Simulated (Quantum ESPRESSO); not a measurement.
# Longitudinal stiffness of the ordered moment in L1₀ FePt from three fixed-moment energies

Spin models of ordered FePt, the L1₀ phase used in magnetic recording, usually let the moment turn but keep its length fixed. I want to know how good that is: how far does a strong field stretch the moment, and how far does room temperature make its length fluctuate? Both follow from the curvature of the energy against the moment, and three energies are enough for a hand estimate.

| quantity | symbol | value | unit | origin |
| --- | --- | --- | --- | --- |
| middle moment | M_2 | 3.392 | μB | set in the calculation |
| step of the moment | δM | 0.5655 | μB | set in the calculation |
| temperature | T | 300 | K | chosen condition |
| field | B | 60 | T | chosen condition |

Constants: μ_B = 5.7884×10⁻⁵ eV/T; k_B = 8.6173×10⁻⁵ eV/K.

The energies belong to the ferromagnetic state in PBE. The starting structure came from the Crystallography Open Database, and I kept the measured cell without relaxing it.

Free energy per cell less that at zero moment (computed: Quantum ESPRESSO, PBE, k mesh 10×10×10, total moment held fixed, smearing 0.1 eV):

| point | M (μB) | E (meV) |
| --- | --- | --- |
| 1 | 2.826 | −671.61 |
| 2 | 3.392 | −760.92 |
| 3 | 3.957 | −572.18 |

## A parabola through three points

I count M in Bohr magnetons per cell, which holds one Fe and one Pt atom. Near the minimum the energy has no linear term, and I drop everything beyond the square:

E ≈ E₀ + (C/2)(M − M₀)²

The step is not small, so C will be a mean over the range and not strictly the value at the minimum. The second difference gives

C = (E₃ − 2E₂ + E₁)/δM²

C = (−572.18 + 2 × 760.92 − 671.61)/0.5655² = 869.5 meV/μB²

The difference of the outer energies fixes the minimum:

M₀ = M₂ − (E₃ − E₁)/(2 δM C)

M₀ = 3.392 − 99.43/(2 × 0.5655 × 869.5) = 3.291 μB

E₀ = E₂ − (E₃ − E₁)²/(8 δM² C)

E₀ = −760.92 − 99.43²/(8 × 0.5655² × 869.5) = −765.4 meV

## Stretching by a field

A field along the moment adds −μ_B B M. The minimum of the sum moves up by

ΔM = μ_B B/C

so the susceptibility per cell is χ_hf = μ_B²/C. With 10³ meV per eV,

ΔM = 5.7884×10⁻⁵ × 10³ × 60/869.5 = 0.00399 μB

Divided by 60 T, this is a susceptibility of roughly 6.7×10⁻⁵ μB/T per cell, and even 60 T lengthens the moment by only about 0.1 %. This is the spin part alone. A measured high-field slope also contains an orbital part and, at finite temperature, the suppression of spin waves.

## Thermal spread

For a rough spread I treat the moment of each cell as an independent classical variable. Equipartition gives (C/2)⟨δM²⟩ = k_BT/2, where δM inside the brackets is the thermal deviation, not the step between my points:

⟨δM²⟩^(1/2) = √(k_BT/C)

⟨δM²⟩^(1/2) = √(8.6173×10⁻⁵ × 10³ × 300/869.5) = 0.172 μB

ρ = 0.172/3.291 = 0.052

This is the weakest step. C is the cost when all cells change together, whereas real fluctuations have a stiffness that depends on wavelength and are partly quantum. I take the result as an order of magnitude.

## Is this stiffer than a Landau curve?

The simplest curve with the same minimum and depth is a quartic, E = E₀[2(M/M₀)² − (M/M₀)⁴]. Its curvature at M₀ is

C_L = −8E₀/M₀² = 8 × 765.4/3.291² = 565 meV/μB²

My C is about one and a half times as large. Part of that is position: C is centred on M₂, some 3 % above M₀, where the quartic's own curvature, C_L(3M²/M₀² − 1)/2, has grown by about 10 %. The rest is real stiffening. A nearly full majority d band would cause it, because further electrons of that spin find few states and their Fermi level rises quickly. That is an argument; I have not used the density of states to test it.

## A second route through the Fermi levels

Raising M by one Bohr magneton moves half an electron from spin down to spin up. By Janak's theorem the cost is

dE/dM = (E_F↑ − E_F↓)/2

The slope of this quantity against M is again C, obtained without differencing energies.

For reference: half the difference of the Fermi levels at the middle point and the two one-sided slopes (computed: Quantum ESPRESSO, PBE, k mesh 10×10×10, total moment held fixed, smearing 0.1 eV):

| quantity | value |
| --- | --- |
| (E_F↑ − E_F↓)/2 at point 2 (meV/μB) | 40.1 |
| slope between points 1 and 2 (meV/μB²) | 573 |
| slope between points 2 and 3 (meV/μB²) | 1100 |

| step | symbol | value | unit |
| --- | --- | --- | --- |
| curvature | C | 869.5 | meV/μB² |
| moment at the minimum | M_0 | 3.291 | μB |
| energy at the minimum | E_0 | −765.4 | meV |
| rise of the moment in the field | ΔM | 0.00399 | μB |
| thermal spread | ⟨δM^2⟩^1/2 | 0.172 | μB |
| spread over the moment | ρ | 0.052 | – |
| curvature that a pure quartic Landau curve with this M₀ and E₀ would have | C_L | 565 | meV/μB² |

| quantity | model | reference value | unit | model less reference |
| --- | --- | --- | --- | --- |
| equilibrium moment per cell | 3.291 | 3.350 (a) | μB | −0.059 (−1.8 %) |
| energy less that at zero moment | −765.4 | −761.8 (a) | meV | −3.6 (−0.5 %) |
| curvature | 869.5 | 835 (b) | meV/μB² | +34 (+4.1 %) |

(a) Full calculation: Quantum ESPRESSO, PBE, k mesh 10×10×10, free self-consistent run without constraint, smearing 0.1 eV.

(b) Full calculation: Quantum ESPRESSO, PBE, k mesh 10×10×10, smearing 0.1 eV, slope of half the difference of the two Fermi levels between points 1 and 3.

## What the comparison says

The references are PBE calculations with the same settings, so they test my parabola and not PBE.

The two curvatures agree to 4 %. Both are means over the same range, but the second difference weights the middle most, while the Fermi-level slope weights the whole range evenly. The sign of the difference therefore means that the middle is stiffer than the average over the range; a pure quartic would give the opposite sign. The full calculation shows why: the stiffness climbs steeply up to about the middle point and more slowly beyond it.

The moment is too low because the curve is lopsided, and the Fermi levels show this directly. My parabola has a slope at M₂ of 99.43/(2 × 0.5655), about 88 meV/μB, against the 40.1 meV/μB in the table. A cubic term adds E‴δM²/6 to the slope taken from the outer points. With E‴ ≈ (1100 − 573)/δM this is about 50 meV/μB, which accounts for the excess. The parabola thus goes too far down from M₂ in search of its minimum.

The 0.5 % agreement in energy is flattering, since nearly all the depth was already in E₂. Below that point my parabola falls by about 4.4 meV and the free run by less than 1 meV. The fall goes as the square of the slope at M₂, so the same cubic term explains this factor of roughly five.

The stiffness survives the misplaced minimum. Between the free-run moment and M₂ the slope rises from zero to 40.1 meV/μB over 0.042 μB, which gives roughly 1 eV/μB², close to my C. Within PBE, then, a fixed length is an excellent approximation in any laboratory field. At room temperature it neglects a spread of roughly 5 %, and that figure is limited by the picture of independent classical cells far more than by the parabola.

Wall times in the study that this comes from, which may hold more runs than are used here (Quantum ESPRESSO, whole script, PBE, spin-polarised, FePt, 2 atoms, k-mesh 10×10×10, cutoff 544.2 eV): 10 runs, 47 to 71 s each, on 2 MPI ranks of Arm Neoverse V1, shared host.

[This study's Quantum ESPRESSO runs used version 7.5.]
